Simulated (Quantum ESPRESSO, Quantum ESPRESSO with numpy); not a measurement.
# Carriers in BeSe, part 5 of 5

Aim: where do the bands of BeSe have their extrema, how heavy are electrons and holes, and what Seebeck coefficient follows?

Quantum ESPRESSO 7.5; DFT LDA, scalar-relativistic, plane waves, GBRV ultrasoft pseudopotentials.

So far. Step 6 (Bands along a path): The path shows an indirect gap of 2.39 eV (valence top at Γ, conduction bottom at X). The least direct gap is 4.42 eV. Step 7 (Effective masses): The refined gap is 2.392 eV, within a few meV of the value on the ground-state mesh. The valence top is threefold here, which spin–orbit coupling would split.

The database entry behind the starting cell differs from later determinations by our own check (about 1.3 % short), so it need not match the best structure at ambient conditions.

**8. Boltzmann transport at constant relaxation time**

The bands are interpolated by star functions and summed on a fine mesh. With rigid bands and one relaxation time τ, the Seebeck coefficient is free of τ and the conductivities scale with it.

This step: DFT LDA, scalar-relativistic, plane waves, GBRV ultrasoft pseudopotentials (Quantum ESPRESSO with numpy post-processing).

Numbers from this step:

| Item | Value |
| --- | --- |
| hole density-of-states mass at 300 K | 1.63 m_e, all valleys |
| electron density-of-states mass at 300 K | 0.803 m_e, all valleys; rough where light |
| gap used | 2.392 eV |

Rigid bands, constant relaxation time; rows that the mesh does not resolve are left out; x, y and z agree. Transport, by row, the first 40 of 48 rows:

| T (K) | doping (cm^-3, + holes) | mu - E_VBM (eV) | S x (uV/K) | sigma/tau x (1/(Ω m s)) | kappa_e/tau x (W/(m K s)) | S² sigma/tau x (W/(m K² s)) | R_H, B along z (cm³/C) | Lorenz number (1e-8 V²/K²) | conductivity mass (m_e) | minority/majority carriers | mean S with tau ~ 1/DOS (uV/K) |
| --- | --- | --- | --- | --- | --- | --- | --- | --- | --- | --- | --- |
| 300 | -1.00e21 | 2.807 | -25.5 | 6.88e19 | 4.98e14 | 4.47e10 | -0.00546 | 2.41 | 0.41 | 3.60e-49 | -11.1 |
| 300 | -3.00e20 | 2.585 | -54.6 | 2.28e19 | 1.58e14 | 6.80e10 | -0.0188 | 2.31 | 0.371 | 6.40e-45 | -32.5 |
| 300 | -1.00e20 | 2.482 | -102.8 | 7.93e18 | 5.13e13 | 8.38e10 | -0.0568 | 2.16 | 0.355 | 1.00e-42 | -71.3 |
| 300 | -3.00e19 | 2.42 | -180.9 | 2.45e18 | 1.45e13 | 8.01e10 | -0.19 | 1.98 | 0.345 | 3.90e-41 | -139 |
| 300 | -1.00e19 | 2.381 | -267.1 | 8.25e17 | 4.67e12 | 5.88e10 | -0.568 | 1.89 | 0.342 | 5.20e-40 | -221.2 |
| 300 | -3.00e18 | 2.347 | -367.9 | 2.48e17 | 1.38e12 | 3.36e10 | -1.89 | 1.85 | 0.34 | 6.60e-39 | -320.2 |
| 300 | -1.00e18 | 2.317 | -461.7 | 8.28e16 | 4.58e11 | 1.77e10 | -5.68 | 1.84 | 0.34 | 6.20e-38 | -413.5 |
| 300 | -1.00e17 | 2.257 | -659.7 | 8.29e15 | 4.57e10 | 3.61e9 | -56.8 | 1.84 | 0.34 | 6.30e-36 | -611.3 |
| 300 | 1.00e17 | 0.1619 | 773.6 | 5.71e15 | 2.97e10 | 3.42e9 | 55.3 | 1.73 | 0.494 | 6.30e-36 | 715.8 |
| 300 | 1.00e18 | 0.1022 | 575.2 | 5.71e16 | 2.97e11 | 1.89e10 | 5.53 | 1.73 | 0.494 | 6.30e-38 | 517.8 |
| 300 | 3.00e18 | 0.0735 | 480.8 | 1.71e17 | 8.90e11 | 3.96e10 | 1.84 | 1.73 | 0.493 | 6.90e-39 | 424 |
| 300 | 1.00e19 | 0.0414 | 377.8 | 5.72e17 | 2.97e12 | 8.16e10 | 0.549 | 1.73 | 0.493 | 6.00e-40 | 323.2 |
| 300 | 3.00e19 | 0.0103 | 284.9 | 1.72e18 | 8.96e12 | 1.40e11 | 0.181 | 1.74 | 0.492 | 5.90e-41 | 236.3 |
| 300 | 1.00e20 | -0.0301 | 186.3 | 5.72e18 | 3.08e13 | 1.99e11 | 0.0527 | 1.79 | 0.492 | 3.70e-42 | 151.4 |
| 300 | 3.00e20 | -0.0843 | 105.5 | 1.67e19 | 1.01e14 | 1.86e11 | 0.0168 | 2.03 | 0.506 | 1.50e-43 | 79.5 |
| 300 | 1.00e21 | -0.1975 | 51 | 5.09e19 | 3.55e14 | 1.32e11 | 0.00482 | 2.32 | 0.553 | 5.80e-46 | 31.1 |
| 600 | -1.00e21 | 2.801 | -50.9 | 6.82e19 | 9.55e14 | 1.77e11 | -0.00544 | 2.33 | 0.413 | 4.90e-25 | -24.6 |
| 600 | -3.00e20 | 2.574 | -102.2 | 2.25e19 | 2.87e14 | 2.34e11 | -0.0188 | 2.13 | 0.376 | 1.30e-22 | -66.9 |
| 600 | -1.00e20 | 2.458 | -172.7 | 7.75e18 | 9.21e13 | 2.31e11 | -0.0567 | 1.98 | 0.364 | 3.70e-21 | -129.4 |
| 600 | -3.00e19 | 2.373 | -265.8 | 2.36e18 | 2.69e13 | 1.67e11 | -0.189 | 1.9 | 0.358 | 6.40e-20 | -217.8 |
| 600 | -1.00e19 | 2.31 | -357.1 | 7.92e17 | 8.87e12 | 1.01e11 | -0.568 | 1.87 | 0.356 | 6.60e-19 | -307.5 |
| 600 | -3.00e18 | 2.245 | -459.7 | 2.38e17 | 2.65e12 | 5.03e10 | -1.89 | 1.85 | 0.355 | 7.60e-18 | -409.5 |
| 600 | -1.00e18 | 2.188 | -554 | 7.94e16 | 8.82e11 | 2.44e10 | -5.68 | 1.85 | 0.355 | 7.00e-17 | -503.6 |
| 600 | -1.00e17 | 2.068 | -752.3 | 7.94e15 | 8.82e10 | 4.50e9 | -56.8 | 1.85 | 0.355 | 7.00e-15 | -701.8 |
| 600 | 1.00e17 | 0.3832 | 854.5 | 5.48e15 | 5.64e10 | 4.00e9 | 51.5 | 1.71 | 0.514 | 7.00e-15 | 810.6 |
| 600 | 1.00e18 | 0.264 | 656.1 | 5.48e16 | 5.64e11 | 2.36e10 | 5.15 | 1.71 | 0.514 | 7.00e-17 | 612.2 |
| 600 | 3.00e18 | 0.207 | 561.5 | 1.64e17 | 1.69e12 | 5.18e10 | 1.71 | 1.72 | 0.514 | 7.80e-18 | 517.7 |
| 600 | 1.00e19 | 0.1441 | 458 | 5.48e17 | 5.65e12 | 1.15e11 | 0.514 | 1.72 | 0.515 | 6.90e-19 | 414.5 |
| 600 | 3.00e19 | 0.0853 | 364 | 1.64e18 | 1.70e13 | 2.17e11 | 0.171 | 1.73 | 0.515 | 7.40e-20 | 321.4 |
| 600 | 1.00e20 | 0.0162 | 262.6 | 5.43e18 | 5.78e13 | 3.74e11 | 0.0508 | 1.77 | 0.519 | 5.80e-21 | 222.3 |
| 600 | 3.00e20 | -0.0601 | 175 | 1.60e19 | 1.81e14 | 4.89e11 | 0.0166 | 1.89 | 0.529 | 4.40e-22 | 137.9 |
| 600 | 1.00e21 | -0.1868 | 96.3 | 5.00e19 | 6.35e14 | 4.64e11 | 0.00485 | 2.12 | 0.563 | 1.10e-23 | 64.9 |
| 900 | -1.00e21 | 2.79 | -75.5 | 6.74e19 | 1.36e15 | 3.84e11 | -0.0054 | 2.25 | 0.418 | 7.50e-17 | -39.4 |
| 900 | -3.00e20 | 2.553 | -140.9 | 2.20e19 | 4.01e14 | 4.36e11 | -0.0187 | 2.03 | 0.385 | 5.30e-15 | -97.5 |
| 900 | -1.00e20 | 2.419 | -220.6 | 7.54e18 | 1.30e14 | 3.67e11 | -0.0564 | 1.91 | 0.374 | 8.90e-14 | -172 |
| 900 | -3.00e19 | 2.308 | -318.3 | 2.29e18 | 3.84e13 | 2.32e11 | -0.188 | 1.86 | 0.369 | 1.30e-12 | -267.1 |
| 900 | -1.00e19 | 2.217 | -411.1 | 7.66e17 | 1.27e13 | 1.30e11 | -0.566 | 1.85 | 0.368 | 1.20e-11 | -359.1 |
| 900 | -3.00e18 | 2.122 | -514.2 | 2.30e17 | 3.82e12 | 6.09e10 | -1.89 | 1.84 | 0.367 | 1.40e-10 | -461.9 |
| 900 | -1.00e18 | 2.036 | -608.7 | 7.68e16 | 1.27e12 | 2.84e10 | -5.66 | 1.84 | 0.367 | 1.20e-9 | -556.3 |
| 900 | -1.00e17 | 1.857 | -807.1 | 7.68e15 | 1.27e11 | 5.00e9 | -56.6 | 1.84 | 0.367 | 1.20e-7 | -754.6 |

Mean of the diagonal. The Seebeck coefficient by p-type doping:

| p-type doping (cm^-3) | 300 K (μV/K) | 600 K (μV/K) | 900 K (μV/K) |
| --- | --- | --- | --- |
| 1.0e17 | 774 | 854 | 905 |
| 1.0e18 | 575 | 656 | 706 |
| 3.0e18 | 481 | 562 | 612 |
| 1.0e19 | 378 | 458 | 508 |
| 3.0e19 | 285 | 364 | 414 |
| 1.0e20 | 186 | 263 | 312 |
| 3.0e20 | 106 | 175 | 222 |
| 1.0e21 | 51 | 96.3 | 133 |

Density of states against energy, zero at the valence-band maximum; read off at these points:

| energy (eV) | density of states (states/eV/cell) |
| --- | --- |
| -1.500 | 1.33 |
| -1.400 | 1.40 |
| -1.250 | 1.31 |
| -1.000 | 0.927 |
| -0.750 | 0.637 |
| -0.500 | 0.405 |
| -0.250 | 0.28 |
| 0.000 | 0.013 |
| 0.250 | 0 |
| 0.500 | 0 |
| 0.750 | 0 |
| 1.000 | 0 |
| 1.250 | 0 |
| 1.500 | 0 |
| 1.750 | 0 |
| 2.000 | 0 |
| 2.250 | 0 |
| 2.500 | 0.057 |
| 2.750 | 0.116 |
| 3.000 | 0.192 |
| 3.250 | 0.244 |
| 3.500 | 0.348 |
| 3.750 | 0.448 |

Settings: bands on 22×22×22 points, 2036 star functions (5 a point), sums on 120×120×120; no shift of the gap.

The thermal density-of-states mass of electrons, 0.80 mₑ, agrees with 0.79 mₑ from the curvature and the valley count.

**9. What came out**

```yaml
gap: 2.392 eV, indirect
valence_band_maximum: Γ
conduction_band_minimum: X
electron_masses_m: 0.257, 0.257, 0.832
electron_valleys: 3
hole_masses_along_100_from_the_top_branch_down_m: 0.445, 0.445, 0.237
hole_masses_along_111_from_the_top_branch_down_m: 1.06, 1.06, 0.146
seebeck_coefficient_at_300_k_n_type_1e19_cm_minus3_x_y_z: -267, -267, -267 µV/K
seebeck_coefficient_at_300_k_p_type_1e19_cm_minus3_x_y_z: 378, 378, 378 µV/K
```

In words: BeSe has an indirect gap of 2.39 eV at this level, from Γ to X, with conductivity masses of 0.33 mₑ (from the curvature) for electrons and 0.49 mₑ (thermal average) for holes. The conduction valley is strongly anisotropic: its heaviest mass is 3.2 times its lightest. The valence top is 3-fold degenerate, so holes have several branches whose masses depend on direction. Spin–orbit coupling, left out here, would split a branch off, which lowers the hole density of states and the p-type Seebeck coefficient. At 1e20 cm⁻³ and 300 K the power factor over τ is larger for holes, by a factor of 2.4; equal relaxation times are assumed, which favours heavy bands. Between 1e17 and 1e18 cm⁻³ the Seebeck coefficient of holes falls by 198 µV/K, the (k/e) ln 10 = 198 µV/K a decade of a non-degenerate gas. Semilocal functionals usually give gaps that are too small, and light masses that are too light along with them. Spin–orbit coupling is left out, which can shift and split bands of the heavier elements.

Wall times in the study that this comes from, which may hold more runs than are used here (Quantum ESPRESSO's pw.x, LDA, BeSe, 2 atoms, cutoff 45 Ry), all on 4 MPI ranks of Arm Neoverse V1, shared host:

| run | k-mesh | dense mesh | runs | wall time |
| --- | --- | --- | --- | --- |
| SCF | 6×6×6 | – | 1 | 1.9 s |
| cell relaxation | 8×8×8 | – | 1 | 10 s |
| SCF | 8×8×8 | – | 1 | 2.9 s |
| states at fixed density | 22×22×22 | 22×22×22 | 1 | 32 s |
| bands at fixed density | – | – | 2 | 5.4 to 9.6 s each |

Each time is that of one step. Some steps read the files of earlier runs, which need not all be listed here.

[Launcher and loader lines and one remark on files are left out of these logs.]

[Logs are printed without paths, hosts, clocks, repeated set-up lines and the standing remarks that a program may print on its own settings, such as how far it seeks lower states.]

[Hosts, paths, dates, database ids (printed as entryN), source tags and the programs' standing remarks are cut or masked in the printed files.]
